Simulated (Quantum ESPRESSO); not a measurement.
# Monolayer CaHI: surface electronic structure, part 8 of 10

Wanted: the bands by layer, the work function or ionisation potential, and valence spectra of monolayer CaHI.

Quantum ESPRESSO 7.5; DFT, PBEsol, plane waves, ultrasoft GBRV pseudopotentials, scalar-relativistic (the session's first sound run).

So far. Step 2 (The crystal that the slab is cut from): At this level the gap is 3.22 eV on the k-mesh of the self-consistent run, which can miss the band edges.

## 10. With spin–orbit coupling

Level of this step: DFT, PBEsol, plane waves, norm-conserving PseudoDojo pseudopotentials, with spin-orbit coupling (Quantum ESPRESSO).

The bands are solved at chosen points on the fixed potential.

bands.in

```
&control
  calculation = 'bands'
  prefix = 'pes'
  outdir = './tmp'
  pseudo_dir = './pp'
  verbosity = 'high'
/
&system
  ibrav = 0
  nat = 6
  ntyp = 3
  ecutwfc = 72.0
  ecutrho = 288.0
  occupations = 'smearing'
  nbnd = 54
  smearing = 'fd'
  degauss = 0.00147
  noncolin = .true.
  lspinorb = .true.
/
&electrons
  conv_thr = 3.6e-08
  mixing_beta = 0.3
  electron_maxstep = 120
  mixing_mode = 'local-TF'
  diago_full_acc = .true.
/
ATOMIC_SPECIES
I 126.9045 I.upf
Ca 40.0780 Ca.upf
H 1.0080 H.upf
CELL_PARAMETERS angstrom
 3.917531660 0.000000000 0.000000000
 0.000000000 3.917531660 0.000000000
 0.000000000 0.000000000 20.811650000
ATOMIC_POSITIONS crystal
I 0.500000000 0.000000000 0.631360850
Ca 0.000000000 0.500000000 0.556918770
H 0.500000000 0.500000000 0.500000000
H 0.000000000 0.000000000 0.500000000
Ca 0.500000000 0.000000000 0.443081230
I 0.000000000 0.500000000 0.368639150
K_POINTS crystal
61
 0.50000000 0.50000000 0.00000000 1
 0.47500000 0.47500000 0.00000000 1
 0.45000000 0.45000000 0.00000000 1
 0.42500000 0.42500000 0.00000000 1
 0.40000000 0.40000000 0.00000000 1
 0.37500000 0.37500000 0.00000000 1
 ! [... 53 more points ...]
 0.50000000 0.47500000 0.00000000 1
 0.50000000 0.50000000 0.00000000 1
```

Started as:

```sh
$ OMP_NUM_THREADS=1 mpirun -n 4 pw.x -nk 4 -in bands.in > bands.out
```

What it wrote:

```text
[banner, memory and clock lines left out]
Program PWSCF v.7.5 starts

          URL

     Atomic positions and unit cell read from directory:
     ./tmp/pes.save/

     Message from routine setup:
     using ibrav=0 with symmetry is DISCOURAGED, use correct ibrav instead

     G-vector sticks info

     bravais-lattice index     =            0
     lattice parameter (alat)  =       7.4031  a.u.
     unit-cell volume          =    2155.4013 (a.u.)^3
     number of atoms/cell      =            6
     number of atomic types    =            3
     number of electrons       =        36.00
     number of Kohn-Sham states=           54
     kinetic-energy cutoff     =      72.0000  Ry
     charge density cutoff     =     288.0000  Ry
     Exchange-correlation= PBESOL
                           (   1   4  10   8   0   0   0)
     Non magnetic calculation with spin-orbit

     celldm(1)=   7.403062  celldm(2)=   0.000000  celldm(3)=   0.000000
     celldm(4)=   0.000000  celldm(5)=   0.000000  celldm(6)=   0.000000

     crystal axes: (cart. coord. in units of alat)
               a(1) = (   1.000000   0.000000   0.000000 )
               a(2) = (   0.000000   1.000000   0.000000 )
               a(3) = (   0.000000   0.000000   5.312440 )

     reciprocal axes: (cart. coord. in units 2 pi/alat)
               b(1) = (  1.000000  0.000000  0.000000 )
               b(2) = (  0.000000  1.000000  0.000000 )
               b(3) = (  0.000000  0.000000  0.188237 )

     PseudoPot. # 1 for I  read from file:
     ./pp/I.upf
     Pseudo is Norm-conserving + core correction, Zval =  7.0
     Generated using ONCVPSP code by D. R. Hamann
     Using radial grid of 1210 points, 10 beta functions with:
                l(1) =   0
                l(2) =   0
                l(3) =   1
                l(4) =   1
                l(5) =   1
                l(6) =   1
                l(7) =   2
                l(8) =   2
                l(9) =   2
               l(10) =   2

     PseudoPot. # 2 for Ca read from file:
     ./pp/Ca.upf
     Pseudo is Norm-conserving + core correction, Zval = 10.0
     Generated using ONCVPSP code by D. R. Hamann
     Using radial grid of 1746 points, 10 beta functions with:
                l(1) =   0
                l(2) =   0
                l(3) =   1
                l(4) =   1
                l(5) =   1
                l(6) =   1
                l(7) =   2
                l(8) =   2
                l(9) =   2
               l(10) =   2

     PseudoPot. # 3 for H  read from file:
     ./pp/H.upf
     Pseudo is Norm-conserving, Zval =  1.0
     Generated using ONCVPSP code by D. R. Hamann
     Using radial grid of 1180 points,  4 beta functions with:
                l(1) =   0
                l(2) =   0
                l(3) =   1
                l(4) =   1

     atomic species   valence    mass     pseudopotential
     I                 7.00   126.90450     I ( 1.00)
     Ca               10.00    40.07800     Ca( 1.00)
     H                 1.00     1.00800     H ( 1.00)

     16 Sym. Ops., with inversion, found ( 8 have fractional translation)

                                    s                        frac. trans.

      isym =  1     identity

 cryst.   s( 1) = (     1          0          0      )
                  (     0          1          0      )
                  (     0          0          1      )

 cart.    s( 1) = (  1.0000000  0.0000000  0.0000000 )
                  (  0.0000000  1.0000000  0.0000000 )
                  (  0.0000000  0.0000000  1.0000000 )

      isym =  2     180 deg rotation - cart. axis [0,0,1]

 cryst.   s( 2) = (    -1          0          0      )
                  (     0         -1          0      )
                  (     0          0          1      )

 cart.    s( 2) = ( -1.0000000  0.0000000  0.0000000 )
                  (  0.0000000 -1.0000000  0.0000000 )
                  (  0.0000000  0.0000000  1.0000000 )

      isym =  3     180 deg rotation - cart. axis [0,1,0]

 cryst.   s( 3) = (    -1          0          0      )    f =(  0.5000000 )
                  (     0          1          0      )       ( -0.5000000 )
                  (     0          0         -1      )       (  0.0000000 )

 cart.    s( 3) = ( -1.0000000  0.0000000  0.0000000 )    f =(  0.5000000 )
                  (  0.0000000  1.0000000  0.0000000 )       ( -0.5000000 )
                  (  0.0000000  0.0000000 -1.0000000 )       (  0.0000000 )

      isym =  4     180 deg rotation - cart. axis [1,0,0]

 cryst.   s( 4) = (     1          0          0      )    f =(  0.5000000 )
                  (     0         -1          0      )       (  0.5000000 )
                  (     0          0         -1      )       (  0.0000000 )

 cart.    s( 4) = (  1.0000000  0.0000000  0.0000000 )    f =(  0.5000000 )
                  (  0.0000000 -1.0000000  0.0000000 )       (  0.5000000 )
                  (  0.0000000  0.0000000 -1.0000000 )       (  0.0000000 )

      isym =  5     180 deg rotation - cart. axis [1,1,0]

 cryst.   s( 5) = (     0          1          0      )
                  (     1          0          0      )
                  (     0          0         -1      )

 cart.    s( 5) = (  0.0000000  1.0000000  0.0000000 )
                  (  1.0000000  0.0000000  0.0000000 )
                  (  0.0000000  0.0000000 -1.0000000 )

      isym =  6     180 deg rotation - cart. axis [1,-1,0]

 cryst.   s( 6) = (     0         -1          0      )
                  (    -1          0          0      )
                  (     0          0         -1      )

 cart.    s( 6) = (  0.0000000 -1.0000000  0.0000000 )
                  ( -1.0000000  0.0000000  0.0000000 )
                  (  0.0000000  0.0000000 -1.0000000 )

      isym =  7      90 deg rotation - cart. axis [0,0,-1]

 cryst.   s( 7) = (     0         -1          0      )    f =(  0.5000000 )
                  (     1          0          0      )       (  0.5000000 )
                  (     0          0          1      )       (  0.0000000 )

 cart.    s( 7) = (  0.0000000  1.0000000  0.0000000 )    f =(  0.5000000 )
                  ( -1.0000000  0.0000000  0.0000000 )       (  0.5000000 )
                  (  0.0000000  0.0000000  1.0000000 )       (  0.0000000 )

      isym =  8      90 deg rotation - cart. axis [0,0,1]

 cryst.   s( 8) = (     0          1          0      )    f =(  0.5000000 )
                  (    -1          0          0      )       ( -0.5000000 )
                  (     0          0          1      )       (  0.0000000 )

 cart.    s( 8) = (  0.0000000 -1.0000000  0.0000000 )    f =(  0.5000000 )
                  (  1.0000000  0.0000000  0.0000000 )       ( -0.5000000 )
[...]
k(   55) = (   0.5000000   0.3500000   0.0000000), wk =   0.0163934
        k(   56) = (   0.5000000   0.3750000   0.0000000), wk =   0.0163934
        k(   57) = (   0.5000000   0.4000000   0.0000000), wk =   0.0163934
        k(   58) = (   0.5000000   0.4250000   0.0000000), wk =   0.0163934
        k(   59) = (   0.5000000   0.4500000   0.0000000), wk =   0.0163934
        k(   60) = (   0.5000000   0.4750000   0.0000000), wk =   0.0163934
        k(   61) = (   0.5000000   0.5000000   0.0000000), wk =   0.0163934

     Dense  grid:   177705 G-vectors     FFT dimensions: (  40,  40, 216)

     Dynamical RAM for                 wfc:      36.65 MB

     Dynamical RAM for     wfc (w. buffer):      36.65 MB

     Dynamical RAM for           str. fact:       8.13 MB

     Dynamical RAM for           local pot:       0.00 MB

     Dynamical RAM for          nlocal pot:      51.58 MB

     Dynamical RAM for                qrad:      10.71 MB

     Dynamical RAM for          rho,v,vnew:      64.18 MB

     Dynamical RAM for           G-vectors:      11.52 MB

     Dynamical RAM for          h,s,v(r/c):       0.53 MB

     Dynamical RAM for          <psi|beta>:       0.25 MB

     Dynamical RAM for                 psi:      73.29 MB

     Dynamical RAM for                hpsi:      73.29 MB

     Dynamical RAM for      wfcinit/wfcrot:      55.04 MB

     The potential is recalculated from file :
     ./tmp/pes.save/charge-density

     Starting wfcs are   40 randomized atomic wfcs +   14 random wfcs

     Band Structure Calculation
     Davidson diagonalization with overlap

     Computing kpt #:     1  of    16 on this pool
     c_bands:  2 eigenvalues not converged

     Computing kpt #:     2  of    16 on this pool
     c_bands:  2 eigenvalues not converged

     Computing kpt #:     3  of    16 on this pool
     c_bands:  2 eigenvalues not converged

     Computing kpt #:     4  of    16 on this pool
     c_bands:  2 eigenvalues not converged

     Computing kpt #:     5  of    16 on this pool
     c_bands:  2 eigenvalues not converged

     Computing kpt #:     6  of    16 on this pool
     c_bands:  2 eigenvalues not converged

     Computing kpt #:     7  of    16 on this pool
     c_bands:  4 eigenvalues not converged

     Computing kpt #:     8  of    16 on this pool
     c_bands:  4 eigenvalues not converged

     Computing kpt #:     9  of    16 on this pool
     c_bands:  3 eigenvalues not converged

     Computing kpt #:    10  of    16 on this pool

     Computing kpt #:    11  of    16 on this pool

     Computing kpt #:    12  of    16 on this pool

     Computing kpt #:    13  of    16 on this pool

     Computing kpt #:    14  of    16 on this pool

     Computing kpt #:    15  of    16 on this pool

     Computing kpt #:    16  of    16 on this pool

     ethr =  1.00E-10,  avg # of iterations =114.3

     End of band structure calculation

          k = 0.5000 0.5000 0.0000 ( 22260 PWs)   bands (ev):

   -40.5898 -40.5898 -40.5898 -40.5898 -22.0058 -22.0058 -22.0058 -22.0058
   -21.6567 -21.6567 -21.6567 -21.6567 -21.5845 -21.5845 -21.5845 -21.5845
   -12.6222 -12.6222 -12.6222 -12.6222  -4.5162  -4.5162  -4.5162  -4.5162
    -3.9352  -3.9352  -3.9352  -3.9352  -3.1214  -3.1214  -3.1214  -3.1214
    -2.8263  -2.8263  -2.8263  -2.8263   2.0817   2.0817   2.0817   2.0817
     3.5408   3.5408   3.5408   3.5408   4.7451   4.7451   4.7451   4.7451
     4.9542   4.9542   4.9542   4.9542   5.1876   5.1918

          k = 0.4750 0.4750 0.0000 ( 22284 PWs)   bands (ev):

   -40.5900 -40.5900 -40.5898 -40.5898 -22.0066 -22.0066 -22.0045 -22.0045
   -21.6615 -21.6615 -21.6510 -21.6510 -21.5886 -21.5886 -21.5802 -21.5802
   -12.6262 -12.6262 -12.6259 -12.6259  -4.5124  -4.5124  -4.5099  -4.5099
    -3.9326  -3.9326  -3.9295  -3.9295  -3.1760  -3.1760  -3.1062  -3.1062
    -2.8395  -2.8395  -2.7707  -2.7707   2.0947   2.0947   2.1053   2.1053
     3.4916   3.4916   3.5526   3.5526   4.7106   4.7106   4.7518   4.7518
     4.8975   4.8975   4.9411   4.9411   5.1994   5.2019

          k = 0.4500 0.4500 0.0000 ( 22256 PWs)   bands (ev):

   -40.5904 -40.5904 -40.5898 -40.5898 -22.0070 -22.0070 -22.0026 -22.0026
   -21.6653 -21.6653 -21.6446 -21.6446 -21.5925 -21.5925 -21.5758 -21.5758
   -12.6380 -12.6380 -12.6369 -12.6369  -4.4981  -4.4981  -4.4946  -4.4946
    -3.9257  -3.9257  -3.9129  -3.9129  -3.2717  -3.2717  -3.0891  -3.0891
[...]
4.7919   4.7919   4.9201   4.9201   5.2066   5.2083

          k = 0.4250 0.4250 0.0000 ( 22244 PWs)   bands (ev):

[...]
4.6756   4.6756   4.9220   4.9220   5.2253   5.2284

          k = 0.4000 0.4000 0.0000 ( 22248 PWs)   bands (ev):

[...]
4.5584   4.5584   4.9713   4.9713   5.2381   5.2388

          k = 0.3750 0.3750 0.0000 ( 22268 PWs)   bands (ev):

[...]
4.4405   4.4405   5.0779   5.0779   5.2472   5.2472

          k = 0.3500 0.3500 0.0000 ( 22286 PWs)   bands (ev):

[...]
4.3210   4.3210   5.2155   5.2155   5.2739   5.2746

          k = 0.3250 0.3250 0.0000 ( 22260 PWs)   bands (ev):

[...]
4.2385   4.2385   5.2245   5.2245   5.2538   5.2539

          k = 0.3000 0.3000 0.0000 ( 22278 PWs)   bands (ev):

[...]
4.3530   4.3530   5.1549   5.1549   5.1854   5.1854

          k = 0.2750 0.2750 0.0000 ( 22286 PWs)   bands (ev):

[...]
4.5413   4.5413   5.0283   5.0283   5.0858   5.0858

          k = 0.2500 0.2500 0.0000 ( 22254 PWs)   bands (ev):

[...]
4.6272   4.6272   4.9700   4.9700   5.0314   5.0314

          k = 0.2250 0.2250 0.0000 ( 22242 PWs)   bands (ev):

[...]
4.4972   4.4972   4.8388   4.8388   5.1178   5.1178

          k = 0.2000 0.2000 0.0000 ( 22216 PWs)   bands (ev):

[...]
4.3237   4.3237   4.6874   4.6874   4.9491   4.9491

          k = 0.1750 0.1750 0.0000 ( 22200 PWs)   bands (ev):

[...]
4.3011   4.3011   4.5295   4.5295   4.8069   4.8069

          k = 0.1500 0.1500 0.0000 ( 22182 PWs)   bands (ev):

[...]
4.2905   4.2905   4.4060   4.4060   4.7141   4.7141

          k = 0.1250 0.1250 0.0000 ( 22158 PWs)   bands (ev):

[...]
4.1796   4.1796   4.3541   4.3541   4.6955   4.6955

[...]
k = 0.5000 0.3000 0.0000 ( 22286 PWs)   bands (ev):

[...]
4.9636   4.9636   4.9851   4.9851   5.2607   5.2607

          k = 0.5000 0.3250 0.0000 ( 22268 PWs)   bands (ev):

[...]
4.9770   4.9770   5.0017   5.0017   5.2461   5.2461

          k = 0.5000 0.3500 0.0000 ( 22254 PWs)   bands (ev):

[...]
4.9862   4.9862   5.0182   5.0182   5.2148   5.2148

          k = 0.5000 0.3750 0.0000 ( 22216 PWs)   bands (ev):

[...]
4.9822   4.9822   5.0261   5.0261   5.1862   5.1868

          k = 0.5000 0.4000 0.0000 ( 22242 PWs)   bands (ev):

[...]
4.9587   4.9587   5.0105   5.0105   5.1770   5.1823

          k = 0.5000 0.4250 0.0000 ( 22280 PWs)   bands (ev):

[...]
4.9287   4.9287   4.9715   4.9715   5.1853   5.1897

          k = 0.5000 0.4500 0.0000 ( 22300 PWs)   bands (ev):

[...]
-2.8171  -2.8171  -2.7489  -2.7489   2.1128   2.1128   2.1232   2.1232
     3.4913   3.4913   3.5143   3.5143   4.6938   4.6938   4.7052   4.7052
     4.9169   4.9169   4.9374   4.9374   5.1998   5.2007

          k = 0.5000 0.4750 0.0000 ( 22280 PWs)   bands (ev):

   -40.5899 -40.5899 -40.5899 -40.5899 -22.0064 -22.0064 -22.0050 -22.0050
   -21.6602 -21.6602 -21.6527 -21.6527 -21.5874 -21.5874 -21.5815 -21.5815
   -12.6242 -12.6242 -12.6240 -12.6240  -4.5148  -4.5148  -4.5128  -4.5128
    -3.9336  -3.9336  -3.9324  -3.9324  -3.1493  -3.1493  -3.1156  -3.1156
    -2.8345  -2.8345  -2.7946  -2.7946   2.0883   2.0883   2.0935   2.0935
     3.5247   3.5247   3.5372   3.5372   4.7308   4.7308   4.7443   4.7443
     4.9372   4.9372   4.9383   4.9383   5.2027   5.2087

[... further rows ...]
```

It took 24 min on 4 MPI ranks of Arm Neoverse V1, shared host.

This step gave:

```
gap on the path              : 3.557 eV
least direct gap on the path : 3.557 eV
valence top on path          : -7.00e-4 eV
```

Electronic bands along the path, in eV, zero at the valence-band maximum; v1 is the highest filled band, c1 the lowest empty one:

| point | v4 | v3 | v2 | v1 |
| --- | --- | --- | --- | --- |
| M | -1.18 | -1.18 | -1.18 | -1.18 |
| halfway | -0.93 | -0.93 | -0.33 | -0.33 |
| Γ | -0.03 | -0.03 | 0.00 | 0.00 |
| halfway | -0.21 | -0.21 | 0.00 | 0.00 |
| X | -0.07 | -0.07 | -0.07 | -0.07 |
| halfway | -0.85 | -0.85 | -0.69 | -0.69 |
| M | -1.18 | -1.18 | -1.18 | -1.18 |

[end of part 8 of 10]

[Logs are printed without paths, hosts, clocks, repeated set-up lines and the standing remarks that a program may print on its own settings, such as how far it seeks lower states.]

[Hosts, paths, dates, database ids (printed as entryN), source tags and the programs' standing remarks are cut or masked in the printed files.]

[Maps of the electrostatic potential energy from the unnamed code leave out the sawtooth potential of an applied field or a dipole correction, so their vacuum need not be flat; work functions include it.]
